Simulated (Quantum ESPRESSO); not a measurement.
# SnS: band edges, effective masses and transport, part 3 of 5

Aim: where do the bands of SnS have their extrema, how heavy are electrons and holes, and what Seebeck coefficient follows?

Quantum ESPRESSO 7.5; DFT PBEsol, scalar-relativistic, plane waves, PseudoDojo norm-conserving pseudopotentials.

So far, gap on the ground-state mesh (eV): step 2 (a first look on a coarse mesh) 0.923; step 3 (ground state) 0.924.

**4. Bands over the whole zone**

Transport needs the bands over the whole zone. They are solved at fixed density on 6×12×12 points, with empty bands.

Contents of nscf.in:

```
 &control
  verbosity = 'high'
    calculation='nscf',
    prefix='x',
    outdir='./tmp',
    pseudo_dir='./pseudo',
 /
 &system
  nbnd = 54
    ibrav=0,
    nat=8,
    ntyp=2,
    ecutwfc=72.0,
    occupations='fixed',
 /
 &electrons
  diago_full_acc = .true.
  diago_thr_init = 1.0d-9
    conv_thr=1.0d-12,
    mixing_beta=0.7,
    electron_maxstep=100,
 /
ATOMIC_SPECIES
 Sn    118.7100  Sn.upf
 S      32.0600  S.upf
CELL_PARAMETERS angstrom
    11.200000000    0.000000000    0.000000000
     0.000000000    3.987000000    0.000000000
     0.000000000    0.000000000    4.334000000
ATOMIC_POSITIONS crystal
 Sn     0.119400000   0.250000000   0.119800000
 Sn     0.380600000   0.750000000   0.619800000
 Sn     0.619400000   0.250000000   0.380200000
 Sn     0.880600000   0.750000000   0.880200000
 S      0.850800000   0.250000000   0.479300000
 S      0.649200000   0.750000000   0.979300000
 S      0.350800000   0.250000000   0.020700000
 S      0.149200000   0.750000000   0.520700000
K_POINTS automatic
 6 12 12 0 0 0
```

Run with:

```
$ OMP_NUM_THREADS=1 mpirun -n 4 pw.x -nk 4 -in nscf.in > nscf.out
```

What it wrote:

```text
[banner, memory and clock lines left out]
Program PWSCF v.7.5

     Atomic positions and unit cell read from directory:
     ./tmp/x.save/

     Message from routine setup:
     using ibrav=0 with symmetry is DISCOURAGED, use correct ibrav instead

     G-vector sticks info

     bravais-lattice index     =            0
     lattice parameter (alat)  =      21.1649  a.u.
     unit-cell volume          =    1306.0198 (a.u.)^3
     number of atoms/cell      =            8
     number of atomic types    =            2
     number of electrons       =        80.00
     number of Kohn-Sham states=           54
     kinetic-energy cutoff     =      72.0000  Ry
     charge density cutoff     =     288.0000  Ry
     Exchange-correlation= PBESOL
                           (   1   4  10   8   0   0   0)

     celldm(1)=  21.164933  celldm(2)=   0.000000  celldm(3)=   0.000000
     celldm(4)=   0.000000  celldm(5)=   0.000000  celldm(6)=   0.000000

     crystal axes: (cart. coord. in units of alat)
               a(1) = (   1.000000   0.000000   0.000000 )
               a(2) = (   0.000000   0.355982   0.000000 )
               a(3) = (   0.000000   0.000000   0.386964 )

     reciprocal axes: (cart. coord. in units 2 pi/alat)
               b(1) = (  1.000000  0.000000  0.000000 )
               b(2) = (  0.000000  2.809130  0.000000 )
               b(3) = (  0.000000  0.000000  2.584218 )

     PseudoPot. # 1 for Sn read from file:
     ./pseudo/Sn.upf
     Pseudo is Norm-conserving + core correction, Zval = 14.0
     Using radial grid of 1628 points,  6 beta functions with:
                l(1) =   0
                l(2) =   0
                l(3) =   1
                l(4) =   1
                l(5) =   2
                l(6) =   2

     PseudoPot. # 2 for S  read from file:
     ./pseudo/S.upf
     Pseudo is Norm-conserving + core correction, Zval =  6.0
     Using radial grid of 1146 points,  6 beta functions with:
                l(1) =   0
                l(2) =   0
                l(3) =   1
                l(4) =   1
                l(5) =   2
                l(6) =   2

     atomic species   valence    mass     pseudopotential
     Sn               14.00   118.71000     Sn( 1.00)
     S                 6.00    32.06000     S ( 1.00)

      8 Sym. Ops., with inversion, found ( 6 have fractional translation)

   Cartesian axes

     site n.     atom                  positions (alat units)
         1        Sn     tau(   1) = (   0.1194000   0.0889955   0.0463583  )
         2        Sn     tau(   2) = (   0.3806000   0.2669866   0.2398405  )
         3        Sn     tau(   3) = (   0.6194000   0.0889955   0.1471238  )
         4        Sn     tau(   4) = (   0.8806000   0.2669866   0.3406060  )
         5        S      tau(   5) = (   0.8508000   0.0889955   0.1854720  )
         6        S      tau(   6) = (   0.6492000   0.2669866   0.3789541  )
         7        S      tau(   7) = (   0.3508000   0.0889955   0.0080102  )
         8        S      tau(   8) = (   0.1492000   0.2669866   0.2014923  )

   Crystallographic axes

     site n.     atom                  positions (cryst. coord.)
         1        Sn     tau(   1) = (  0.1194000  0.2500000  0.1198000  )
         2        Sn     tau(   2) = (  0.3806000  0.7500000  0.6198000  )
         3        Sn     tau(   3) = (  0.6194000  0.2500000  0.3802000  )
         4        Sn     tau(   4) = (  0.8806000  0.7500000  0.8802000  )
         5        S      tau(   5) = (  0.8508000  0.2500000  0.4793000  )
         6        S      tau(   6) = (  0.6492000  0.7500000  0.9793000  )
         7        S      tau(   7) = (  0.3508000  0.2500000  0.0207000  )
         8        S      tau(   8) = (  0.1492000  0.7500000  0.5207000  )

     number of k points=   196
                       cart. coord. in units 2pi/alat
        k(    1) = (   0.0000000   0.0000000   0.0000000), wk =   0.0023148
        k(    2) = (   0.0000000   0.0000000   0.2153515), wk =   0.0046296
        k(    3) = (   0.0000000   0.0000000   0.4307030), wk =   0.0046296
        k(    4) = (   0.0000000   0.0000000   0.6460545), wk =   0.0046296
        k(    5) = (   0.0000000   0.0000000   0.8614059), wk =   0.0046296
        k(    6) = (   0.0000000   0.0000000   1.0767574), wk =   0.0046296
        [...]

                       cryst. coord.
        k(    1) = (   0.0000000   0.0000000   0.0000000), wk =   0.0023148
        k(    2) = (   0.0000000   0.0000000   0.0833333), wk =   0.0046296
        k(    3) = (   0.0000000   0.0000000   0.1666667), wk =   0.0046296
        k(    4) = (   0.0000000   0.0000000   0.2500000), wk =   0.0046296
        k(    5) = (   0.0000000   0.0000000   0.3333333), wk =   0.0046296
        k(    6) = (   0.0000000   0.0000000   0.4166667), wk =   0.0046296
        [...]

     Dense  grid:   107779 G-vectors     FFT dimensions: ( 120,  48,  48)

     Dynamical RAM for                 wfc:      11.10 MB

     Dynamical RAM for     wfc (w. buffer):      11.10 MB

     Dynamical RAM for           str. fact:       3.29 MB

     Dynamical RAM for           local pot:       0.00 MB

     Dynamical RAM for          nlocal pot:      29.61 MB

     Dynamical RAM for                qrad:       2.73 MB

     Dynamical RAM for          rho,v,vnew:      11.26 MB

     Dynamical RAM for           G-vectors:       6.99 MB

     Dynamical RAM for          h,s,v(r/c):       0.53 MB

     Dynamical RAM for          <psi|beta>:       0.12 MB

     Dynamical RAM for                 psi:      22.20 MB

     Dynamical RAM for                hpsi:      22.20 MB

     Dynamical RAM for      wfcinit/wfcrot:      22.27 MB

     The potential is recalculated from file :
     ./tmp/x.save/charge-density

     Starting wfcs are   52 randomized atomic wfcs +    2 random wfcs

     Band Structure Calculation
     Davidson diagonalization with overlap

     Computing kpt #:     1  of    49 on this pool

     Computing kpt #:     2  of    49 on this pool

     Computing kpt #:     3  of    49 on this pool

     Computing kpt #:     4  of    49 on this pool

     Computing kpt #:     5  of    49 on this pool

     Computing kpt #:     6  of    49 on this pool

     Computing kpt #:     7  of    49 on this pool

     Computing kpt #:     8  of    49 on this pool

     Computing kpt #:     9  of    49 on this pool

     Computing kpt #:    10  of    49 on this pool

     Computing kpt #:    11  of    49 on this pool

     Computing kpt #:    12  of    49 on this pool

     Computing kpt #:    13  of    49 on this pool

     Computing kpt #:    14  of    49 on this pool

     Computing kpt #:    15  of    49 on this pool

     Computing kpt #:    16  of    49 on this pool

[...]
Computing kpt #:    42  of    49 on this pool

     Computing kpt #:    43  of    49 on this pool

     Computing kpt #:    44  of    49 on this pool

     Computing kpt #:    45  of    49 on this pool

     Computing kpt #:    46  of    49 on this pool

     Computing kpt #:    47  of    49 on this pool

     Computing kpt #:    48  of    49 on this pool

     Computing kpt #:    49  of    49 on this pool

     ethr =  1.00E-09,  avg # of iterations = 36.7

     End of band structure calculation

          k = 0.0000 0.0000 0.0000 ( 13447 PWs)   bands (ev):

   -12.8870 -12.8643 -12.8625 -12.8508 -12.8472 -12.8449 -12.8423 -12.8421
   -12.8417 -12.8385 -12.8353 -12.8285 -12.8236 -12.8223 -12.7999 -12.7998
   -12.7869 -12.7859 -12.7815 -12.7687  -5.5236  -5.1955  -4.2408  -3.7315
     1.0508   2.1203   2.7356   3.6103   3.6309   4.6826   4.7905   4.8587
     5.1436   5.1911   5.9168   6.2106   6.4416   7.1377   7.5446   7.8070
     9.1896  11.1684  11.2094  11.3039  11.6262  12.0227  12.3981  13.2319
    13.3225  13.5419  13.9146  14.5108  14.6991  14.8261

          k = 0.0000 0.0000 0.2154 ( 13444 PWs)   bands (ev):

   -12.8864 -12.8640 -12.8627 -12.8507 -12.8478 -12.8439 -12.8437 -12.8424
   -12.8405 -12.8375 -12.8356 -12.8285 -12.8236 -12.8219 -12.8008 -12.7986
   -12.7871 -12.7864 -12.7813 -12.7689  -5.4903  -5.1646  -4.2362  -3.7408
     0.9307   2.0466   2.6922   3.2480   3.6203   4.7071   4.8326   5.0468
     5.2286   5.4261   5.9398   6.2728   6.4517   7.2915   7.4482   7.8184
     9.2217  10.9649  11.2274  11.2728  11.6479  11.8267  12.4787  13.0539
    13.1499  13.4723  13.9501  14.4484  14.5360  14.6230

          k = 0.0000 0.0000 0.4307 ( 13444 PWs)   bands (ev):

   -12.8846 -12.8633 -12.8632 -12.8507 -12.8491 -12.8460 -12.8429 -12.8412
   -12.8393 -12.8365 -12.8347 -12.8285 -12.8236 -12.8207 -12.8014 -12.7972
   -12.7881 -12.7875 -12.7805 -12.7695  -5.3925  -5.0737  -4.2293  -3.7732
     0.6525   1.8566   2.3172   2.9666   3.4251   4.8824   4.9559   5.3380
[...]
12.7357  13.4368  13.8376  13.9302  14.3013  14.8869

          k = 0.0000 0.0000 0.6461 ( 13464 PWs)   bands (ev):

[...]
5.7763   6.0730   6.0843   6.4853   6.9759   7.1789   7.7620   8.0550
     9.6530   9.7501  10.7511  10.8898  11.1787  11.5524  11.9456  12.2864
    12.9994  13.1580  13.3269  13.9104  14.2693  15.1528

     [... levels at further points cut ...]
          k =-0.5000-1.4046-1.2921 ( 13488 PWs)   bands (ev):

   -12.8796 -12.8796 -12.8796 -12.8796 -12.8428 -12.8428 -12.8428 -12.8428
   -12.8271 -12.8271 -12.8271 -12.8271 -12.8038 -12.8038 -12.8038 -12.8038
   -12.7786 -12.7786 -12.7786 -12.7786  -3.9520  -3.9520  -3.9520  -3.9520
     1.4821   1.4821   1.4821   1.4821   3.6218   3.6218   3.6218   3.6218
     4.4098   4.4098   4.4098   4.4098   6.6794   6.6794   6.6794   6.6794
    10.9045  10.9045  10.9045  10.9045  12.8065  12.8065  12.8065  12.8065
    14.7921  14.7921  14.7921  14.7921  15.5084  15.5084

     highest occupied, lowest unoccupied level (ev):     8.3102    9.0512

     XML data file, pseudopotentials, collected wavefunctions
```

Wall time 6.3 min (4 MPI ranks of Arm Neoverse V2, shared host); peak memory 0.17 GiB; 25 min of CPU time.

This step gave:

```yaml
gap_on_the_band_mesh: 0.741 eV
```

**5. Locating the extrema**

An extremum need not lie on a mesh point. Small steps around each candidate give slope and curvature, and a Newton step moves towards the true extremum.

bands.in, as its differences from nscf.in of step 4:

```diff
@@ -2,3 +2,3 @@
   verbosity = 'high'
-    calculation='nscf',
+    calculation='bands',
     prefix='x',
@@ -38,3 +38,12 @@
  S      0.149200000   0.750000000   0.520700000
-K_POINTS automatic
- 6 12 12 0 0 0
+K_POINTS crystal
+ 57
+   0.000000000  0.333333333  0.000000000 1
+   0.083333333  0.333333333  0.000000000 1
+   0.000000000  0.362998512  0.000000000 1
+   0.000000000  0.333333333  0.032247024 1
+   0.058925565  0.354309782  0.000000000 1
+   0.058925565  0.312356884  0.000000000 1
+   0.058925565  0.333333333  0.022802089 1
+   0.058925565  0.333333333 -0.022802089 1
+      [... 49 more points cut here ...]
```

Run with:

```
$ OMP_NUM_THREADS=1 mpirun -n 4 pw.x -nk 4 -in bands.in > bands.out
```

What it wrote:

```text
[banner, memory and clock lines left out]
Program PWSCF v.7.5

     Atomic positions and unit cell read from directory:
     ./tmp/x.save/

     Message from routine setup:
     using ibrav=0 with symmetry is DISCOURAGED, use correct ibrav instead

     G-vector sticks info

     bravais-lattice index     =            0
     lattice parameter (alat)  =      21.1649  a.u.
     unit-cell volume          =    1306.0198 (a.u.)^3
     number of atoms/cell      =            8
     number of atomic types    =            2
     number of electrons       =        80.00
     number of Kohn-Sham states=           54
     kinetic-energy cutoff     =      72.0000  Ry
     charge density cutoff     =     288.0000  Ry
     Exchange-correlation= PBESOL
                           (   1   4  10   8   0   0   0)

     celldm(1)=  21.164933  celldm(2)=   0.000000  celldm(3)=   0.000000
     celldm(4)=   0.000000  celldm(5)=   0.000000  celldm(6)=   0.000000

     crystal axes: (cart. coord. in units of alat)
               a(1) = (   1.000000   0.000000   0.000000 )
               a(2) = (   0.000000   0.355982   0.000000 )
               a(3) = (   0.000000   0.000000   0.386964 )

     reciprocal axes: (cart. coord. in units 2 pi/alat)
               b(1) = (  1.000000  0.000000  0.000000 )
               b(2) = (  0.000000  2.809130  0.000000 )
               b(3) = (  0.000000  0.000000  2.584218 )

     PseudoPot. # 1 for Sn read from file:
     ./pseudo/Sn.upf
     Pseudo is Norm-conserving + core correction, Zval = 14.0
     Using radial grid of 1628 points,  6 beta functions with:
                l(1) =   0
                l(2) =   0
                l(3) =   1
                l(4) =   1
                l(5) =   2
                l(6) =   2

     PseudoPot. # 2 for S  read from file:
     ./pseudo/S.upf
     Pseudo is Norm-conserving + core correction, Zval =  6.0
     Using radial grid of 1146 points,  6 beta functions with:
                l(1) =   0
                l(2) =   0
                l(3) =   1
                l(4) =   1
                l(5) =   2
                l(6) =   2

     atomic species   valence    mass     pseudopotential
     Sn               14.00   118.71000     Sn( 1.00)
     S                 6.00    32.06000     S ( 1.00)

      8 Sym. Ops., with inversion, found ( 6 have fractional translation)

   Cartesian axes

     site n.     atom                  positions (alat units)
         1        Sn     tau(   1) = (   0.1194000   0.0889955   0.0463583  )
         2        Sn     tau(   2) = (   0.3806000   0.2669866   0.2398405  )
         3        Sn     tau(   3) = (   0.6194000   0.0889955   0.1471238  )
         4        Sn     tau(   4) = (   0.8806000   0.2669866   0.3406060  )
         5        S      tau(   5) = (   0.8508000   0.0889955   0.1854720  )
         6        S      tau(   6) = (   0.6492000   0.2669866   0.3789541  )
         7        S      tau(   7) = (   0.3508000   0.0889955   0.0080102  )
         8        S      tau(   8) = (   0.1492000   0.2669866   0.2014923  )

   Crystallographic axes

     site n.     atom                  positions (cryst. coord.)
         1        Sn     tau(   1) = (  0.1194000  0.2500000  0.1198000  )
         2        Sn     tau(   2) = (  0.3806000  0.7500000  0.6198000  )
         3        Sn     tau(   3) = (  0.6194000  0.2500000  0.3802000  )
         4        Sn     tau(   4) = (  0.8806000  0.7500000  0.8802000  )
         5        S      tau(   5) = (  0.8508000  0.2500000  0.4793000  )
         6        S      tau(   6) = (  0.6492000  0.7500000  0.9793000  )
         7        S      tau(   7) = (  0.3508000  0.2500000  0.0207000  )
         8        S      tau(   8) = (  0.1492000  0.7500000  0.5207000  )

     number of k points=    57
                       cart. coord. in units 2pi/alat
        k(    1) = (   0.0000000   0.9363766   0.0000000), wk =   0.0350877
        k(    2) = (   0.0833333   0.9363766   0.0000000), wk =   0.0350877
        k(    3) = (   0.0000000   1.0197099   0.0000000), wk =   0.0350877
        k(    4) = (   0.0000000   0.9363766   0.0833333), wk =   0.0350877
        k(    5) = (   0.0589256   0.9953021   0.0000000), wk =   0.0350877
        k(    6) = (   0.0589256   0.8774510   0.0000000), wk =   0.0350877
        [...]

                       cryst. coord.
        k(    1) = (   0.0000000   0.3333333   0.0000000), wk =   0.0350877
        k(    2) = (   0.0833333   0.3333333   0.0000000), wk =   0.0350877
        k(    3) = (   0.0000000   0.3629985   0.0000000), wk =   0.0350877
        k(    4) = (   0.0000000   0.3333333   0.0322470), wk =   0.0350877
        k(    5) = (   0.0589256   0.3543098   0.0000000), wk =   0.0350877
        k(    6) = (   0.0589256   0.3123569   0.0000000), wk =   0.0350877
        [...]

     Dense  grid:   107779 G-vectors     FFT dimensions: ( 120,  48,  48)

     Dynamical RAM for                 wfc:      11.10 MB

     Dynamical RAM for     wfc (w. buffer):      11.10 MB

     Dynamical RAM for           str. fact:       3.29 MB

     Dynamical RAM for           local pot:       0.00 MB

     Dynamical RAM for          nlocal pot:      29.61 MB

     Dynamical RAM for                qrad:       2.73 MB

     Dynamical RAM for          rho,v,vnew:      11.26 MB

     Dynamical RAM for           G-vectors:       6.99 MB

     Dynamical RAM for          h,s,v(r/c):       0.53 MB

     Dynamical RAM for          <psi|beta>:       0.12 MB

     Dynamical RAM for                 psi:      22.20 MB

     Dynamical RAM for                hpsi:      22.20 MB

     Dynamical RAM for      wfcinit/wfcrot:      22.27 MB

     The potential is recalculated from file :
     ./tmp/x.save/charge-density

     Starting wfcs are   52 randomized atomic wfcs +    2 random wfcs

     Band Structure Calculation
     Davidson diagonalization with overlap

     Computing kpt #:     1  of    15 on this pool

     Computing kpt #:     2  of    15 on this pool

     Computing kpt #:     3  of    15 on this pool

     Computing kpt #:     4  of    15 on this pool

     Computing kpt #:     5  of    15 on this pool

     Computing kpt #:     6  of    15 on this pool

     Computing kpt #:     7  of    15 on this pool

     Computing kpt #:     8  of    15 on this pool

     Computing kpt #:     9  of    15 on this pool

     Computing kpt #:    10  of    15 on this pool

     Computing kpt #:    11  of    15 on this pool

     Computing kpt #:    12  of    15 on this pool

     Computing kpt #:    13  of    15 on this pool

     Computing kpt #:    14  of    15 on this pool

     Computing kpt #:    15  of    15 on this pool

     ethr =  1.00E-09,  avg # of iterations = 42.3

     End of band structure calculation

          k = 0.0000 0.9364 0.0000 ( 13488 PWs)   bands (ev):

   -12.8661 -12.8629 -12.8612 -12.8589 -12.8478 -12.8428 -12.8422 -12.8418
   -12.8382 -12.8363 -12.8340 -12.8259 -12.8225 -12.8146 -12.8054 -12.8029
   -12.7891 -12.7809 -12.7783 -12.7750  -4.8705  -4.6315  -4.0376  -3.8247
     0.4269   1.1334   1.4652   1.9809   3.7747   4.9338   5.3048   5.4346
     5.4458   5.6217   6.2370   6.4025   6.8634   7.4312   7.4336   8.1424
     9.0512   9.9808  10.2269  10.2682  10.6537  11.1104  11.3814  11.9435
    12.3807  12.8748  13.0037  13.5567  14.7476  15.4851

          k = 0.0833 0.9364 0.0000 ( 13481 PWs)   bands (ev):

   -12.8661 -12.8631 -12.8611 -12.8589 -12.8477 -12.8429 -12.8422 -12.8416
   -12.8382 -12.8369 -12.8335 -12.8263 -12.8221 -12.8147 -12.8054 -12.8030
   -12.7889 -12.7811 -12.7782 -12.7750  -4.8674  -4.6373  -4.0322  -3.8272
     0.4352   1.1147   1.4732   1.9720   3.8039   4.9432   5.2982   5.3903
     5.4508   5.6660   6.2343   6.3877   6.8466   7.3921   7.4535   8.1245
     9.0626  10.0626  10.1411  10.3534  10.6635  11.1166  11.3733  11.9395
    12.3635  12.8630  12.9755  13.5158  14.7682  15.4727

          k = 0.0000 1.0197 0.0000 ( 13480 PWs)   bands (ev):

   -12.8670 -12.8630 -12.8618 -12.8600 -12.8468 -12.8424 -12.8419 -12.8414
   -12.8377 -12.8350 -12.8329 -12.8270 -12.8204 -12.8137 -12.8063 -12.8050
   -12.7876 -12.7802 -12.7779 -12.7758  -4.7637  -4.5459  -4.0366  -3.8758
     0.3903   1.0871   1.2542   1.8172   3.9043   4.9567   5.3754   5.4540
[...]
12.1395  12.6459  13.0505  13.5371  14.8784  15.6857

          k = 0.0000 0.9364 0.0833 ( 13477 PWs)   bands (ev):

[...]
5.5878   5.5970   6.1986   6.3741   6.8764   7.4311   7.4427   8.1163
     9.0893   9.9717  10.1835  10.2065  10.7555  11.1640  11.4111  11.8784
    12.4889  12.8791  13.0031  13.5553  14.7032  15.5040

     [... levels at further points cut ...]
          k = 0.0000-0.0589 1.1357 ( 13520 PWs)   bands (ev):

   -12.8736 -12.8689 -12.8577 -12.8547 -12.8534 -12.8530 -12.8439 -12.8426
   -12.8334 -12.8311 -12.8287 -12.8256 -12.8218 -12.8185 -12.7989 -12.7956
   -12.7920 -12.7903 -12.7760 -12.7736  -4.7491  -4.4665  -4.4548  -4.1611
     0.1658   0.5305   1.5105   1.8005   4.1778   4.7649   5.7042   5.9923
     6.0117   6.2797   6.4788   6.5363   7.0907   7.6947   8.0009   8.3226
     9.5589   9.9058  10.1028  10.4437  10.4542  10.7714  10.9723  11.6509
    11.8975  12.1684  14.0371  14.3178  15.5386  15.8471

     XML data file, pseudopotentials, collected wavefunctions
```

The job ended after 2.1 min (4 MPI ranks; peak memory 0.17 GiB; 8.2 min of CPU time).

(Continued in part 4 of 5.)

[Launcher and loader lines and one remark on files are left out of these logs.]

[Logs are printed without paths, hosts, clocks, repeated set-up lines and the standing remarks that a program may print on its own settings, such as how far it seeks lower states.]

[Hosts, paths, dates, database ids (printed as entryN), source tags and the programs' standing remarks are cut or masked in the printed files.]
